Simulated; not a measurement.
# Cu_Si (+1) in a 72-atom cell of SiO2 (P3_121)

One charge state (+1) of a substitutional impurity in SiO2 (P3_121), run in a cell of 72 host atoms with 1 Si taken out and 1 Cu put in.

Main program and level: unnamed code; plane-wave PAW DFT, r2SCAN; relaxation and single points of a defect supercell at fixed charge in a uniform background.

### 1. Starting point

The cell holds 72 atoms: 23 Si, 48 O and 1 Cu. Cell: a = 9.842 Å, b = 9.842 Å, c = 10.833 Å, α = 90.0°, β = 90.0°, γ = 120.0°. It derives from SiO2 (space group P3_121). Nearest the centre at fractional (0.266, 0.266, 0.500): Cu10 at 0.00 Å, O9 at 1.61 Å, O14 at 1.61 Å, O16 at 1.62 Å, O4 at 1.62 Å, Si30 at 3.06 Å, Si38 at 3.06 Å, Si12 at 3.06 Å. The cell carries charge +1.

The host's dielectric constants go in as inputs: (2.49, 2.49, 2.52) for the electrons alone, (4.64, 4.64, 4.86) with the ions, computed on the host (DFPT, PBEsol, on the r2SCAN cell), and a cell off the functional's own equilibrium shifts the ionic part.

The cell's shortest repeat is 9.8 Å.

The total moment is held at 2 μB.

### 2. Relaxing the atoms, r2SCAN

Random displacements of about 0.05 Å break the site symmetry at the start, so that the relaxation can reach a distorted minimum if there is one. Forces are taken at one point at (¼, ¼, ¼). The cell holds 1 electron fewer than the neutral one, with a uniform background that keeps it neutral on the whole. The moment is locked at 2 μB to get this spin state; other moments, where tried, are runs of their own.

qp1_M2.relax/input.yaml reads:

```yaml
crystal:
  lattice:
    - [9.84220413, 0.0, 0.0]
    - [-4.92110207, 8.52359881, 0.0]
    - [0.0, 0.0, 10.83306953]
  atoms:
    - { symbol: Si, position: [0.26551436, 0.26551436, 0.0] }
    - { symbol: Si, position: [0.0, 0.23448564, 0.33333333] }
    - { symbol: Si, position: [0.23448564, 0.0, 0.16666667] }
    - { symbol: O, position: [0.13451903, 0.2066065, 0.39229212] }
    - { symbol: O, position: [0.2933935, 0.42791253, 0.05895878] }
    - { symbol: O, position: [0.07208747, 0.36548097, 0.22562545] }
    - { symbol: O, position: [0.2066065, 0.13451903, 0.10770788] }
    - { symbol: O, position: [0.36548097, 0.07208747, 0.27437455] }
    - { symbol: O, position: [0.42791253, 0.2933935, 0.44104122] }
    - { symbol: Cu, position: [0.26551436, 0.26551436, 0.5], spin: 2.0 }
    - { symbol: Si, position: [0.0, 0.23448564, 0.83333333] }
    - { symbol: Si, position: [0.23448564, 0.0, 0.66666667] }
    - { symbol: O, position: [0.13451903, 0.2066065, 0.89229212] }
    - { symbol: O, position: [0.2933935, 0.42791253, 0.55895878] }
    - { symbol: O, position: [0.07208747, 0.36548097, 0.72562545] }
    - { symbol: O, position: [0.2066065, 0.13451903, 0.60770788] }
    - { symbol: O, position: [0.36548097, 0.07208747, 0.77437455] }
    - { symbol: O, position: [0.42791253, 0.2933935, 0.94104122] }
    - { symbol: Si, position: [0.26551436, 0.76551436, 0.0] }
    - { symbol: Si, position: [0.0, 0.73448564, 0.33333333] }
    - { symbol: Si, position: [0.23448564, 0.5, 0.16666667] }
    - { symbol: O, position: [0.13451903, 0.7066065, 0.39229212] }
    - { symbol: O, position: [0.2933935, 0.92791253, 0.05895878] }
    - { symbol: O, position: [0.07208747, 0.86548097, 0.22562545] }
    - { symbol: O, position: [0.2066065, 0.63451903, 0.10770788] }
    - { symbol: O, position: [0.36548097, 0.57208747, 0.27437455] }
    - { symbol: O, position: [0.42791253, 0.7933935, 0.44104122] }
    - { symbol: Si, position: [0.26551436, 0.76551436, 0.5] }
    - { symbol: Si, position: [0.0, 0.73448564, 0.83333333] }
    - { symbol: Si, position: [0.23448564, 0.5, 0.66666667] }
    - { symbol: O, position: [0.13451903, 0.7066065, 0.89229212] }
    - { symbol: O, position: [0.2933935, 0.92791253, 0.55895878] }
    - { symbol: O, position: [0.07208747, 0.86548097, 0.72562545] }
    - { symbol: O, position: [0.2066065, 0.63451903, 0.60770788] }
    - { symbol: O, position: [0.36548097, 0.57208747, 0.77437455] }
    - { symbol: O, position: [0.42791253, 0.7933935, 0.94104122] }
    - { symbol: Si, position: [0.76551436, 0.26551436, 0.0] }
    - { symbol: Si, position: [0.5, 0.23448564, 0.33333333] }
    - { symbol: Si, position: [0.73448564, 0.0, 0.16666667] }
    - { symbol: O, position: [0.63451903, 0.2066065, 0.39229212] }
    - { symbol: O, position: [0.7933935, 0.42791253, 0.05895878] }
    - { symbol: O, position: [0.57208747, 0.36548097, 0.22562545] }
    - { symbol: O, position: [0.7066065, 0.13451903, 0.10770788] }
    - { symbol: O, position: [0.86548097, 0.07208747, 0.27437455] }
    - { symbol: O, position: [0.92791253, 0.2933935, 0.44104122] }
    - { symbol: Si, position: [0.76551436, 0.26551436, 0.5] }
    - { symbol: Si, position: [0.5, 0.23448564, 0.83333333] }
    - { symbol: Si, position: [0.73448564, 0.0, 0.66666667] }
    - { symbol: O, position: [0.63451903, 0.2066065, 0.89229212] }
    - { symbol: O, position: [0.7933935, 0.42791253, 0.55895878] }
    - { symbol: O, position: [0.57208747, 0.36548097, 0.72562545] }
    - { symbol: O, position: [0.7066065, 0.13451903, 0.60770788] }
    - { symbol: O, position: [0.86548097, 0.07208747, 0.77437455] }
    - { symbol: O, position: [0.92791253, 0.2933935, 0.94104122] }
    - { symbol: Si, position: [0.76551436, 0.76551436, 0.0] }
    - { symbol: Si, position: [0.5, 0.73448564, 0.33333333] }
    - { symbol: Si, position: [0.73448564, 0.5, 0.16666667] }
    - { symbol: O, position: [0.63451903, 0.7066065, 0.39229212] }
    - { symbol: O, position: [0.7933935, 0.92791253, 0.05895878] }
    - { symbol: O, position: [0.57208747, 0.86548097, 0.22562545] }
    - { symbol: O, position: [0.7066065, 0.63451903, 0.10770788] }
    - { symbol: O, position: [0.86548097, 0.57208747, 0.27437455] }
    - { symbol: O, position: [0.92791253, 0.7933935, 0.44104122] }
    - { symbol: Si, position: [0.76551436, 0.76551436, 0.5] }
    - { symbol: Si, position: [0.5, 0.73448564, 0.83333333] }
    - { symbol: Si, position: [0.73448564, 0.5, 0.66666667] }
    - { symbol: O, position: [0.63451903, 0.7066065, 0.89229212] }
    - { symbol: O, position: [0.7933935, 0.92791253, 0.55895878] }
    - { symbol: O, position: [0.57208747, 0.86548097, 0.72562545] }
    - { symbol: O, position: [0.7066065, 0.63451903, 0.60770788] }
    - { symbol: O, position: [0.86548097, 0.57208747, 0.77437455] }
    - { symbol: O, position: [0.92791253, 0.7933935, 0.94104122] }
  host:
    repeats: [2, 2, 2]
    atoms:
      - { symbol: Si, position: [0.53102872, 0.53102872, 0.0] }
      - { symbol: Si, position: [0.0, 0.46897128, 0.66666667] }
      # ... 7 more atoms of the perfect host
total_charge: 1
basis:
  ecutwfc: 500
  xc_grid: 2
hamiltonian:
  xc: r2scan
  pseudopotentials: { kind: paw, paw: { folder: soft_1 } }
kpoints:
  mp_grid: { grid: [1, 1, 1], shift: [0.25, 0.25, 0.25] }
magnetization:
  spin_polarized: true
  initial_magnetization: 2
  spin_locking: { lock_magnetization: hard }
scf:
  occupations: { method: fixed }
  max_iter: 60
output:
  forces: true
  charged_corrections:
    epsilon: [2.49, 2.49, 2.52]
    static_epsilon: [4.64, 4.64, 4.86]
    defect_position: [0.265514, 0.265514, 0.5]
relax:
  f_tol: 0.02
  max_steps: 80
  random_displacement: { amplitude: 0.05, seed: 3187 }
checkpoint:
  write: "../qp1_M2.relax.run"
  compress: false
  write_wavefunctions: true
  write_every: 100000
```

Started as:

```console
> dft run input.yaml --threads 4 --pin off --max-ram 15073MiB --backend cpu --events-out ev --progress --plain --runs-dir out
```

Numbers of over 12 decimals in the logs are rounded to 6 here.

What it wrote:

```text
[... repeated set-up lines and file paths are left out, and long positions are rounded to six places ...]
Warning: This run holds its total moment fixed (magnetization.spin_locking.lock_magnetization: hard) and mixes its density by anderson or broyden (scf.mixing.algorithm, typed or taken by auto). [...]
Engine: dft, aarch64-unknown-linux-gnu
Pseudopotentials: kind: paw
Pseudopotential: Si, paw, valence charge 4, recommended cutoff 500 eV (meta_gga), soft_1/Si.paw
Pseudopotential: O, paw, valence charge 6, recommended cutoff 500 eV (meta_gga), soft_1/O.paw
Pseudopotential: Cu, paw, valence charge 19, recommended cutoff 500 eV (meta_gga), soft_1/Cu.paw
Functional definition: r2SCAN
  parameter k0 = 0.174
  parameter k1 = 0.065
  parameter a1 = 4.9479
  exchange = r2scan_x(k0 = k0, k1 = k1, a1 = a1)
  correlation = r2scan_c
Crystal: 72 atoms, lattice volume = 908.797 Å³
Basis set: ecut = 500 eV, 23025 PW (Γ), exchange–correlation on 144×144×160 points (8 copies of the dense FFT grid, shifted against one another)
Bands: 272, of which v1, the nominal top of the filled ones, is band 199 counted from 1 (198 counted from 0)
Symmetry: 1 space group operations
k-points: 1
Non-local potential: Si, projectors of the file, l = 0: 2, l = 1: 2, l = 2: 1
Non-local potential: O, projectors of the file, l = 0: 2, l = 1: 2, l = 2: 1
Non-local potential: Cu, projectors of the file, l = 0: 3, l = 1: 2, l = 2: 3, l = 3: 1
PAW form: soft (Blöchl's): semilocal exchange-correlation on the pseudo side does not see the compensation charge
PAW frozen core: Si, regenerated for the run's functional (the file was generated under x = pbe(κ = 0.804, μ = 0.219515), c = pbe(β = 0.066725))
PAW frozen core: O, regenerated for the run's functional (the file was generated under x = pbe(κ = 0.804, μ = 0.219515), c = pbe(β = 0.066725))
PAW frozen core: Cu, regenerated for the run's functional (the file was generated under x = pbe(κ = 0.804, μ = 0.219515), c = pbe(β = 0.066725))
PAW one-centre angular grid: Si, 302 points (default); XC on 160 Gauss nodes
PAW one-centre angular grid: O, 302 points (default); XC on 160 Gauss nodes
PAW one-centre angular grid: Cu, 590 points (default); XC on 160 Gauss nodes
Initial density: superposition of atomic densities (chi_scale 0.1, normalization cell, long waves kept (reshape's long-wave potential 0.48 eV rms))
Starting moments: Σ|m| = 2 μB on 1 of 72 sites
Initial wavefunctions: pseudopotential atomic-orbital guess
Functional: x = r2scan, c = r2scan; τ floored in thin density (d = 2e-4 eV/Å³)
SCF iter   1: F=—  HF=-48735.428140 eV  |F-HF|=—  |Δ(HF+E_count)|=         —  Δρ=9.35e-2 (↑6.76e-2 ↓9.35e-2)  dr2=2.24e2  dr2_τ=4.07e0  dr2_m=1.00e1  M=2.000 μB ∫|m|=2.119 μB  β_m=1.20  ethr=3.10e-3  ⟨swp⟩=5.0  Hψ=2056  notcnv=0  defer=140
preconditioner: auto → Resta (q_TF=auto, 2.378 Å⁻¹)  ε∞=2.6  [insulator: Δε(μ)=0.060 eV  Ē_g=18.998 eV  n_scr=212 (ndim 8)  ℏωp=24.3 eV  f_vac=0.007  ε∞_Penn≈2.6]
spin=Collinear: Resta preconditioning applied to the charge; magnetization (m = ρ↑ − ρ↓) channel mixes plain (no charge-response kernel on spin).
SCF iter   2: F=—  HF=-48700.510163 eV  |F-HF|=—  |Δ(HF+E_count)|=    3.49e1  Δρ=7.70e-2 (↑3.46e-2 ↓7.70e-2)  dr2=7.73e1  dr2_τ=7.62e-1  dr2_m=9.32e0  M=2.000 μB ∫|m|=2.466 μB  β_m=1.20  ethr=3.10e-3  ⟨swp⟩=4.0  Hψ=1176  notcnv=0  defer=141  κ⁻¹=1.0e0(r=1)
SCF iter   3: F=—  HF=-48701.161349 eV  |F-HF|=—  |Δ(HF+E_count)|=   6.51e-1  Δρ=3.45e-2 (↑2.46e-2 ↓3.45e-2)  dr2=2.49e1  dr2_τ=3.00e-1  dr2_m=1.19e0  M=2.000 μB ∫|m|=2.248 μB  β_m=1.20  ethr=3.10e-3  ⟨swp⟩=4.0  Hψ=1296  notcnv=0  defer=141  κ⁻¹=1.1e-1(r=2)
SCF iter   4: F=—  HF=-48699.290206 eV  |F-HF|=—  |Δ(HF+E_count)|=    1.87e0  Δρ=2.07e-2 (↑1.65e-2 ↓2.07e-2)  dr2=8.59e0  dr2_τ=1.24e-1  dr2_m=3.44e-1  M=2.000 μB ∫|m|=2.261 μB  β_m=1.20  ethr=3.10e-3  ⟨swp⟩=3.0  Hψ=970  notcnv=0  defer=141  κ⁻¹=3.0e-2(r=3)
SCF iter   5: F=—  HF=-48700.831167 eV  |F-HF|=—  |Δ(HF+E_count)|=    1.54e0  Δρ=1.91e-2 (↑1.91e-2 ↓1.18e-2)  dr2=8.80e0  dr2_τ=9.36e-2  dr2_m=3.15e-1  M=2.000 μB ∫|m|=3.301 μB  β_m=1.20  ethr=2.16e-3  ⟨swp⟩=2.5  Hψ=962  notcnv=0  defer=141  κ⁻¹=1.4e-2(r=4)
SCF iter   6: F=—  HF=-48700.616893 eV  |F-HF|=—  |Δ(HF+E_count)|=   2.14e-1  Δρ=1.46e-2 (↑1.46e-2 ↓1.15e-2)  dr2=3.15e0  dr2_τ=6.18e-2  dr2_m=4.25e-1  M=2.000 μB ∫|m|=3.853 μB  β_m=1.20  ethr=2.16e-3  ⟨swp⟩=1.5  Hψ=410  notcnv=0  defer=141  κ⁻¹=4.7e-3(r=5)
SCF iter   7: F=—  HF=-48700.606242 eV  |F-HF|=—  |Δ(HF+E_count)|=   1.07e-2  Δρ=1.21e-2 (↑1.21e-2 ↓9.26e-3)  dr2=2.15e0  dr2_τ=2.96e-2  dr2_m=1.82e-1  M=2.000 μB ∫|m|=2.760 μB  β_m=1.20  ethr=7.92e-4  ⟨swp⟩=2.0  Hψ=565  notcnv=0  defer=141  κ⁻¹=1.8e-3(r=6)
SCF iter   8: F=—  HF=-48700.966626 eV  |F-HF|=—  |Δ(HF+E_count)|=   3.60e-1  Δρ=8.02e-3 (↑8.02e-3 ↓4.73e-3)  dr2=1.09e0  dr2_τ=1.39e-2  dr2_m=6.96e-2  M=2.000 μB ∫|m|=2.653 μB  β_m=1.20  ethr=5.39e-4  ⟨swp⟩=2.0  Hψ=760  notcnv=0  defer=141  κ⁻¹=6.7e-4(r=7)
SCF iter   9: F=—  HF=-48701.064243 eV  |F-HF|=—  |Δ(HF+E_count)|=   9.76e-2  Δρ=4.00e-3 (↑4.00e-3 ↓3.43e-3)  dr2=2.18e-1  dr2_τ=4.27e-3  dr2_m=7.56e-2  M=2.000 μB ∫|m|=3.231 μB  β_m=1.20  ethr=2.75e-4  ⟨swp⟩=2.0  Hψ=559  notcnv=0  defer=141  κ⁻¹=9.8e-5(r=8)
[...]
relax step  11: F+E_penalty+E_count = -48705.98988751 eV  Δ(F+E_penalty+E_count) = -3.169e-3 eV  max|allowed force component| = 2.516e-2 eV/Å  Δτ_max = 0.0138 Å  (17 SCF iters, accepted)
[...]
relax step  12: F+E_penalty+E_count = -48705.99053199 eV  Δ(F+E_penalty+E_count) = -6.445e-4 eV  max|allowed force component| = 1.156e-2 eV/Å  Δτ_max = 0.0124 Å  (13 SCF iters, accepted)
NSCF: frozen V_eff on 1 k-points
the band table was solved once a step of the walk had ended and its energy, with any forces and stress, was formed, with the checks that follow a solve (2955 applications of the Hamiltonian). They found nothing against the state; [...]
iter 1 solved again at ethr=1.32e-12 eV; its pass at ethr=3.10e-3 eV (dr2=5.26e-9 eV) is discarded
SCF iter   1: F=—  HF=-48705.990532 eV  |F-HF|=—  |Δ(HF+E_count)|=         —  Δρ=1.08e-6 (↑1.08e-6 ↓8.24e-7)  dr2=5.37e-9  dr2_τ=3.75e-10  dr2_m=6.08e-9  M=2.000 μB ∫|m|=2.415 μB  β_m=1.20  ethr=1.32e-12  ⟨swp⟩=2.0  Hψ=1896  notcnv=0
SCF iter   2: F=-48705.990532 eV  HF=-48705.990532 eV  |F-HF|=7.48e-8  |Δ(HF+E_count)|=   3.74e-8  Δρ=1.05e-6 (↑1.05e-6 ↓9.44e-7)  dr2=8.08e-9  dr2_τ=3.50e-10  dr2_m=6.10e-9  M=2.000 μB ∫|m|=2.415 μB  ethr=1.32e-12  ⟨swp⟩=3.0  Hψ=1225  notcnv=0
SCF 13 converged in 2 iterations: F = -48705.990532 eV  dr2 = 8.08e-9
NSCF: frozen V_eff on 1 k-points
the band table was solved once a step of the walk had ended and its energy, with any forces and stress, was formed, with the checks that follow a solve (1884 applications of the Hamiltonian). They found nothing against the state; [...]
SCF converged after 2 iterations
Stability not checked: this state was not tested for a lower state beside it, because the mixer in use, unlike msr1, does not test its closes by its own steps (another_mixer; see scf.mixing.algorithm and scf.lower_state_search)
Magnetization: 2.0000 μB (200.0000 up, 198.0000 down)
Absolute magnetization: 2.4222 μB (∫|ρ↑−ρ↓|, with the PAW one-centre terms)
Spin contamination: 0.1375 ħ² per cell (⟨S²⟩ above its minimum at these occupations)
Per-site moments (μB) at R_I (Å): [(-6.774522083160217e-5, 0.665634), (0.000287039, 0.662943), (8.365680521544971e-5, 0.663932), [... 69 left out ...]
Free energy (F): -48705.990532 eV
Harris-Foulkes:  -48705.990532 eV  (|F-HF|=7.48e-8)
Internal energy: -48705.990532 eV  (E = F + TS)
E sigma→0 (E₀):  -48705.990532 eV
Fermi energy:    2.063481 (↑ 2.051428, ↓ 2.063481) eV
--- Per-component energies (eV) ---
  E_band       = -2589.773778
  E_kinetic    = 9577.661210
  E_local      = -30883.479670  (includes V_loc(G=0)·N_el)
  E_nonlocal   = 3838.713158
  E_hartree    = 11862.145772
  E_xc         = -4716.355599
  E_vxc        = -6241.947182  (∫ρ·V_xc dr)
  E_paw        = -21685.290417  (= ΣΔE_a)
  E_vpaw       = -2996.873841  (= ΣTr[D̂ρ^β])
  E_aug_tail   = 0.013971  (compensation charges beyond the density's cutoff)
  E_vtau       = 391.853344  (kinetic-family band-sum trace: ∫τ·v_τ [+ j·A + Jᵃ·Aᵃ] dr)
  E_ewald      = -16695.806715
  E_core_change = -3.592242  (= ΣΔE_core)
  E_smearing   = -0.000000  (= −TS)
  E_closure    = 0.000000  (closes the sum)
  E_deformation_potential = 11.863311  (in the stress; not in F)
  Σ components = -48705.990532   (vs F -48705.990532, Δ=0.00e0)
--- Forces (eV/Å), atoms counted from 1 ---
  atom   1  Si    -0.00135744     0.00264023     0.00073179
  atom   2  Si     0.00175339    -0.00073537    -0.00719223
  [... 1 atom left out ...]
  atom   4  O      0.00362218     0.00338090    -0.00154339
  [... 4 atoms left out ...]
  atom   9  O     -0.00851257     0.00012233    -0.00076408
  atom  10  Cu     0.01159109     0.00180013    -0.01026587
  [... 1 atom left out ...]
  atom  12  Si    -0.00521543     0.00544960    -0.00153628
  [... 1 atom left out ...]
  atom  14  O     -0.00124751    -0.00198408    -0.00239109
  [... 1 atom left out ...]
  atom  16  O      0.00032289     0.00015859     0.01032808
  [... 13 atoms left out ...]
  atom  30  Si     0.00048453    -0.00402822     0.00609389
  [... 1 atom left out ...]
  atom  32  O      0.00217948     0.00090968    -0.00919984
  [... 5 atoms left out ...]
  atom  38  Si    -0.00590391    -0.00399153    -0.00641628
  [... 34 atoms left out ...]
  max |Σ_I F_I| component: 8.39e-4 eV/Å
--- Charged-cell corrections in eV (Makov–Payne, q = +1.000 e, ε = [4.640, 4.640, 4.860]) ---
  F (periodic)     = -48705.990532  (uncorrected; the corrections below are reported, never added to it)
  E_corr1          = +0.447975  (monopole, q²α_M/2ε̄L, of the cell on which ε is isotropic)
  F Makov-Payne    = -48705.542558  (F + E_corr1; no measured alignment; for a localised charge, not one spread in a band: unchecked)
  no potential alignment in this run, which stands beside a crystal: run the host's input off dft write-host-input, and read the two finished runs by dft place-levels (neither reads a slab, a wire or a sheet, whose cell leaves a vacuum)
--- Band table (eV) ---
  k-point 0 ↑: bands = ["-116.3964", "-72.2555", "-72.1850", "-71.9815", [... 264 left out ...] "14.9498", "14.9826", "15.0597", "15.0974"]
  k-point 0 ↓: bands = ["-115.1439", "-71.1195", "-71.0782", "-70.5647", [... 264 left out ...] "14.9749", "15.0140", "15.0789", "15.1111"]
--- Relaxed structure (12 steps of the walk, 11 accepted, 0 SCFs on fresh bases) ---
  F+E_penalty+E_count = -48705.99053199 eV   max|allowed force component| = 1.156e-2 eV/Å
  atoms:
    - { symbol: Si, position: [0.268915, 0.269261, -0.000370] }
    - { symbol: Si, position: [0.000862, 0.236526, 0.326322] }
    [... 1 atom left out ...]
    - { symbol: O, position: [0.144678, 0.204799, 0.367400] }
    [... 4 atoms left out ...]
    - { symbol: O, position: [0.442129, 0.268382, 0.455990] }
    - { symbol: Cu, position: [0.268267, 0.268528, 0.499614] }
    [... 1 atom left out ...]
    - { symbol: Si, position: [0.235935, 0.001124, 0.672578] }
    [... 1 atom left out ...]
    - { symbol: O, position: [0.268543, 0.442365, 0.543664] }
    [... 1 atom left out ...]
    - { symbol: O, position: [0.202929, 0.143988, 0.631227] }
    [... 13 atoms left out ...]
    - { symbol: Si, position: [0.225039, 0.506318, 0.670163] }
    [... 1 atom left out ...]
    - { symbol: O, position: [0.288649, 0.935381, 0.556677] }
    [... 5 atoms left out ...]
    - { symbol: Si, position: [0.505678, 0.225023, 0.329227] }
    [... 34 atoms left out ...]
```

The job ended after 11 min (4 threads of Arm Neoverse V2, shared host; peak memory 3.7 GiB).

The steps of the relaxation:

```
step  energy less that of the first step (eV)  largest force component (eV/Å)
   1                                   0.0000                          5.8739
   2                                  -2.8472                          3.0379
   3                                  -4.8166                          0.3049
   4                                  -4.8584                          0.1782
   5                                  -4.8635                          0.2107
   6                                  -4.8805                          0.0989
   7                                  -4.8919                          0.2355
   8                                  -4.8946                          0.2213
   9                                  -4.9035                          0.0885
  10                                  -4.9029                          0.1784
  11                                  -4.9067                          0.0252
  12                                  -4.9073                          0.0116
```

Relaxation step 10 was tried and not accepted.

The atoms that moved most (Å, from the sites as typed, ahead of the random displacement, the mean shift of all atoms taken out):

```
atom      dx      dy      dz  length
  O9   0.265  -0.215   0.167   0.380
 O14  -0.314   0.121  -0.161   0.373
  O4   0.111  -0.017  -0.265   0.287
 O16  -0.081   0.079   0.260   0.283
 O40   0.125  -0.031  -0.061   0.142
 O34  -0.087   0.093   0.060   0.141
Si30  -0.122   0.052   0.043   0.140
Si38   0.104  -0.083  -0.040   0.139
```

The largest force component ends at 0.0116 eV/Å, within the tolerance of 0.02 eV/Å. The energy fell by 4.91 eV, counted from the randomly displaced start.

Neighbours of Cu10 at the end:

```
atom  distance (Å)
 O14         1.775
  O9         1.776
 O16         1.778
  O4         1.778
Si12         3.115
 Si2         3.118
Si38         3.170
Si30         3.173
```

(Continued in part 2 of 2.)

[Logs are printed without paths, hosts, clocks, repeated set-up lines and the standing remarks that a program may print on its own settings, such as how far it seeks lower states.]

[Hosts, paths, dates, database ids (printed as entryN), source tags and the programs' standing remarks are cut or masked in the printed files.]

[A defect's name tells the site on which it was built; relaxed atoms can leave that site.]

[For some hosts the program warned that the k-mesh of the response run may be too coarse for force constants and the static dielectric constant; such warnings are not shown here.]
